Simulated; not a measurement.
# GaN (F-43m): Sb_N, q = 0, part 2 of 2

Wanted: the geometry of Sb_N at charge 0 in GaN (F-43m), and the states that it brings. We take a cell of 54 host atoms with 1 N taken out and 1 Sb put in.

Plane-wave PAW DFT, r2SCAN; relaxation and single points of a defect supercell.

So far: The starting structure; Relaxation, r2SCAN.

## 3. Single point

Level of this step: plane-wave PAW DFT, r2SCAN; single point of a neutral defect supercell on the structure relaxed with r2SCAN; PAW set soft_1.

This run also reports how far each state near the gap is spread.

q0.point/input.yaml

```yaml
crystal:
  checkpoint: "../q0.relax.run"
  host: checkpoint
basis:
  ecutwfc: 500
  xc_grid: 2
hamiltonian:
  xc: r2scan
  pseudopotentials: { kind: paw, paw: { folder: soft_1 } }
kpoints:
  mp_grid: { grid: [2, 2, 2], shift: [0.5, 0.5, 0.5] }
scf:
  occupations: { method: fixed }
  max_iter: 60
output:
  forces: true
  eigenvalues: true
  charged_corrections:
    epsilon: 6.0
    static_epsilon: 10.56
    defect_position: [0.416667, 0.416667, 0.416667]
  eigenstates: { localisation: true }
  populations: true
  band_densities: [{ bands: [v1, v1] }, { bands: [c1, c1] }]
  write_density: true
  write_potential: true
  volumetric_format: npy
  elf: true
checkpoint:
  read: "../q0.relax.run"
  write: "../q0.point.run"
  compress: false
  write_wavefunctions: false
  write_every: 100000
```

Launch:

```console
dft run input.yaml --threads 4 --pin off --max-ram 15073MiB --backend cpu --events-out ev --progress --plain --runs-dir out
```

Numbers of over 12 decimals in the logs are rounded to 6 here.

Output:

```text
[...]
crystal.checkpoint: the structure is that of <dir>, a `relax` run, at its step 5: its result, under r2scan at a charge of 0 e; 54 atoms read, 0 with a starting moment; crystal.structure_sha256 for this input is
[...]
Crystal: 54 atoms, lattice volume = 614.353 Å³
Basis set: ecut = 500 eV, 15593 PW (Γ), exchange–correlation on 144×144×144 points (8 copies of the dense FFT grid, shifted against one another)
Bands: 302, of which v1, the nominal top of the filled ones, is band 248 counted from 1 (247 counted from 0)
Symmetry: 1 space group operations
[...]
k-points: 4 of 8 (time reversal used)
[...]
Stability of the state it starts from, as read at its close in the unpolarized treatment: not read negative (Ritz values of 1 − χ₀K, real part plus size of imaginary part, from 1.2 to 1.5, by its mixing steps under no symmetry)
[...]
SCF iter   1: F=—  HF=-118869.119708 eV  |F-HF|=—  |Δ(HF+E_count)|=         —  Δρ=1.22e-6  dr2=1.26e-8  dr2_τ=3.54e-10  ethr=8.04e-12  ⟨swp⟩=3.0  Hψ=2984  notcnv=0
[...]
SCF iter   2: F=-118869.119708 eV  HF=-118869.119708 eV  |F-HF|=4.80e-10  |Δ(HF+E_count)|=   1.19e-9  Δρ=8.20e-7  dr2=5.57e-9  dr2_τ=7.46e-11  ethr=2.54e-12  ⟨swp⟩=6.0  Hψ=6150  notcnv=0
SCF 1 converged in 2 iterations: F = -118869.119708 eV  dr2 = 5.57e-9
[...]
SCF converged after 2 iterations
Free energy (F): -118869.119708 eV
[...]
Internal energy: -118869.119708 eV  (E = F + TS)
E sigma→0 (E₀):  -118869.119708 eV
Fermi energy:    11.038871 eV
[...]
--- Forces (eV/Å), atoms counted from 1 ---
  atom   1  Ga     0.00261679    -0.00309105     0.00770809
  atom   2  N      0.00243722    -0.00226358    -0.00070537
  [... 21 atoms left out ...]
  atom  24  N      0.00091168    -0.00000349    -0.00442749
  [... 2 atoms left out ...]
  atom  27  Ga     0.00547798    -0.00144398     0.01090746
  atom  28  Sb     0.00313962     0.00405238     0.00047509
  atom  29  Ga    -0.00553455    -0.00823040    -0.00122334
  atom  30  N      0.00267094     0.00539826     0.00099363
  [... 2 atoms left out ...]
  atom  33  Ga    -0.00751850     0.00962934    -0.00507576
  atom  34  N      0.00011628    -0.00192417     0.00047677
  [... 5 atoms left out ...]
  atom  40  N      0.00017143     0.00105923    -0.00082328
  [... 4 atoms left out ...]
  atom  45  Ga     0.00178351    -0.00986968    -0.00727379
  atom  46  N     -0.00007976     0.00474179    -0.00050426
  [... 8 atoms left out ...]
  max |Σ_I F_I| component: 5.54e-3 eV/Å
--- Band table (eV) ---
[...]
[... further k-points left out ...]
--- Löwdin populations: 54 sites ---
  site symbol       q [e]
     0     Ga     12.1609
     1      N      5.8075
  [... 21 atoms left out ...]
    23      N      5.8101
  [... 2 atoms left out ...]
    26     Ga     12.4116
    27     Sb     14.8163
    28     Ga     12.4123
    29      N      5.8098
  [... 2 atoms left out ...]
    32     Ga     12.4122
    33      N      5.8097
  [... 5 atoms left out ...]
    39      N      5.8100
  [... 4 atoms left out ...]
    44     Ga     12.4122
    45      N      5.8098
  [... 8 atoms left out ...]
  spilling = 0.001694 (of n_electrons = 496.000000)
--- Band densities, each state counted as filled ---
  window                                       electrons  max residual (eV)  cut levels
  bands: [v1, v1]                               2.000000             2.0e-9           1
  bands: [c1, c1]                               2.000000             1.3e-5           0
```

Elapsed: 65 s, on 4 threads of Arm Neoverse V1, shared host; peak memory 4.4 GiB; 4.3 min of CPU time.

From eigenstates.tsv, first k-point; energies on the run's zero. The participation number counts the atoms that a state is spread over, of 54; bands count from 0.

```
spin  band  energy (eV)  occupation  participation  largest share on  share
both   242        9.272        2.00           30.8               N54   0.07
both   243        9.654        2.00           28.3               N48   0.06
both   244        9.655        2.00           28.3               N14   0.06
both   245       10.584        2.00            7.7              Sb28   0.29
both   246       11.039        2.00            8.0              Sb28   0.27
both   247       11.039        2.00            8.0              Sb28   0.27
both   248       12.704        0.00           52.1                N2   0.03
both   249       14.063        0.00           36.9              Ga27   0.09
both   250       14.238        0.00           32.7              Ga33   0.09
both   251       14.239        0.00           32.7              Ga29   0.09
both   252       14.495        0.00           44.5              Ga27   0.06
```

Under r2SCAN at the first k-point of a 2×2×2 shifted mesh, the highest filled state is spread over 8 of 54 atoms, and the lowest empty one, 1.66 eV above it, is spread over 52 of 54 atoms.

Valence electrons by atom (Löwdin), nearest atoms first, with the excess over far atoms of the same element, which can also hold differences between inequivalent host sites (the log counts sites from 0):

```
atom  distance from the centre (Å)  electrons  excess
Sb28                          0.01     14.816       -
Ga29                          2.31     12.412   0.244
Ga45                          2.32     12.412   0.244
Ga33                          2.32     12.412   0.244
Ga27                          2.33     12.412   0.243
 N30                          3.26      5.810   0.003
 N24                          3.26      5.810   0.003
 N46                          3.26      5.810   0.003
```

Smooth density of the highest filled band in the ac plane at fractional y = 0.417, through the centre, with atoms of N and Sb within 0.45 Å of it.

Ten steps, logarithmic in the rise over the least value, from '0' (0.00 Å⁻³) to '9' (0.19 Å⁻³), each cell a mean:
```
000000000112221000002465321
210000001111110000000133222
431000001332100000000001134
763000000354310000100000135
896211000157520000121000135
677752101246410000122100013
139974110157630000001210000
025763133114542000000110000
012331345531121000000000000
000002467764100000000000000
000003578876410000000000000
100003567765431002210110011
422202467675233202552331112
555521245578645431476653212
344641124337867752155564311
111332012334678864213133211
000011000235678775310101110
000000000023566664310000000
000000000101344432111100000
000000001221112112554200000
121000001355200013797300000
011100000146410013699431000
001210000145310001346975210
000110000124520000005886410
```
Columns run along a (9.5 Å), rows up along c (9.5 Å). Atoms in or near the plane, at fractional coordinates: N at (0.08, 0.08), N at (0.07, 0.42), N at (0.07, 0.76), N at (0.42, 0.07), Sb at (0.42, 0.42), N at (0.42, 0.76), N at (0.76, 0.07), N at (0.76, 0.42), N at (0.75, 0.75).

Smooth density of the lowest empty band in the ac plane at fractional y = 0.417, through the centre, with atoms of N and Sb within 0.45 Å of it.

Ten even steps from '_' (0.000 Å⁻³) to '@' (0.053 Å⁻³), each cell a mean:
```
________________________________......________________
______________________________________________________
______________________________________________________
__..______..__________________________________________
..--==..____..____..--::____________::==--..__________
..--##++__________..****::__________::****==..________
__..==**::__________::++--..__________::****::________
______....____________....______....____..::..______..
..______________________________......______________..
....______________________________....______________..
______________________________________________________
______________________________________________________
__....______________________________..::..____________
..--**==..__________________________..++++::__________
__--####::____________________________::##**::________
____..::..______________________________..::..________
______________________________________________________
______________________________________________________
__________....______________________________..________
....__________________________________________________
::**++..__________..==--..__________..==--..__________
..##@@**..________..##%%--____________==%%++..________
__--**%%--__________--==::..____..____..--==::________
____..::..____________....______....______....________
```
Columns run along a (9.5 Å), rows up along c (9.5 Å). Atoms in or near the plane, at fractional coordinates: N at (0.08, 0.08), N at (0.07, 0.42), N at (0.07, 0.76), N at (0.42, 0.07), Sb at (0.42, 0.42), N at (0.42, 0.76), N at (0.76, 0.07), N at (0.76, 0.42), N at (0.75, 0.75).

ELF in the ac plane at fractional y = 0.417, through the centre, with atoms of N and Sb within 0.45 Å of it. It is the smooth field of the valence electrons, not physical close to the nuclei.

Values, 13 rows by 16 columns, each cell a mean:
```
0.20 0.33 0.46 0.29 0.18 0.19 0.31 0.52 0.44 0.19 0.17 0.22 0.44 0.53 0.26 0.18
0.53 0.39 0.13 0.07 0.24 0.48 0.50 0.25 0.06 0.14 0.41 0.47 0.30 0.08 0.10 0.41
0.71 0.54 0.58 0.18 0.32 0.73 0.54 0.69 0.33 0.17 0.67 0.66 0.65 0.44 0.12 0.58
0.67 0.50 0.78 0.35 0.21 0.48 0.62 0.62 0.65 0.19 0.39 0.68 0.45 0.77 0.26 0.28
0.24 0.52 0.56 0.28 0.25 0.27 0.37 0.54 0.50 0.20 0.17 0.32 0.60 0.62 0.27 0.17
0.29 0.21 0.09 0.14 0.50 0.58 0.52 0.26 0.09 0.14 0.26 0.29 0.20 0.11 0.12 0.25
0.76 0.70 0.34 0.15 0.48 0.30 0.21 0.38 0.33 0.12 0.61 0.76 0.68 0.33 0.11 0.59
0.70 0.32 0.74 0.28 0.48 0.34 0.05 0.09 0.45 0.38 0.42 0.67 0.34 0.76 0.26 0.42
0.40 0.66 0.74 0.36 0.27 0.52 0.39 0.22 0.44 0.55 0.25 0.43 0.68 0.72 0.32 0.19
0.20 0.21 0.26 0.20 0.20 0.25 0.39 0.42 0.45 0.40 0.23 0.21 0.23 0.26 0.17 0.19
0.67 0.59 0.24 0.07 0.29 0.56 0.56 0.27 0.08 0.10 0.43 0.60 0.46 0.16 0.08 0.44
0.72 0.39 0.70 0.26 0.27 0.72 0.48 0.67 0.40 0.15 0.60 0.67 0.50 0.59 0.17 0.45
0.54 0.64 0.77 0.45 0.19 0.42 0.67 0.65 0.66 0.20 0.27 0.66 0.56 0.80 0.32 0.21
```
Columns run along a (9.5 Å), rows up along c (9.5 Å). Atoms in or near the plane, at fractional coordinates: N at (0.08, 0.08), N at (0.07, 0.42), N at (0.07, 0.76), N at (0.42, 0.07), Sb at (0.42, 0.42), N at (0.42, 0.76), N at (0.76, 0.07), N at (0.76, 0.42), N at (0.75, 0.75).

From the caveats of place-levels on the r2SCAN run of this state at a 2×2×2 shifted mesh, each cut to its opening words:

- charge 0: its alignment with the host at atomic sites is doubtful: the mean over the far sites moves by +0.0942 eV from their farther parts to their nearer, more than [...]

## 4. Summary of results

- charge: 0
- total moment: none, the run has no spin polarisation
- energy gained in the first finished relaxation of this state as set up: 11.42 eV, from the randomly displaced start
- largest displacement from the ideal sites: 0.37 Å
- neighbours of Sb28: Ga 2.32, Ga 2.32, Ga 2.32, Ga 2.32, N 3.26, N 3.26, N 3.26, N 3.26, N 3.26, N 3.26, N 3.26, N 3.26, N 3.26, N 3.26 Å
- move of Sb28 off its site: 0.00 Å
- highest filled state at the first k-point: spread over 8 of 54 atoms
- lowest empty state at the first k-point: 1.66 eV above it, spread over 52 of 54 atoms

At charge 0 the cell relaxes by 11.42 eV from its start (a figure that depends in part on that start) in its first finished relaxation; after the last one (r2SCAN) atoms stand up to 0.37 Å from the ideal sites; at the first k-point the highest filled state is spread over 8 of 54 atoms and the lowest empty one lies 1.66 eV above it. place-levels (r2SCAN) holds charge 0 at 0 μB, and puts (+1/0) at 0.81 eV and (0/−1) at 2.25 eV (with band filling) above the valence top, with a gap of 2.17 eV. The energy fell by 11.424 eV from the randomly displaced start; against the sites as typed, Ga33 ends farthest off, by 0.37 Å, once the mean shift is taken out. Limits: r2SCAN makes the gap too small and tends to spread out bound carriers; spin–orbit coupling, which can matter with heavy atoms, is left out.

[Logs are printed without paths, hosts, clocks, repeated set-up lines and the standing remarks that a program may print on its own settings, such as how far it seeks lower states.]

[Hosts, paths, dates, database ids (printed as entryN), source tags and the programs' standing remarks are cut or masked in the printed files.]

[A defect's name tells the site on which it was built; relaxed atoms can leave that site.]

[For some hosts the program warned that the k-mesh of the response run may be too coarse for force constants and the static dielectric constant; such warnings are not shown here.]
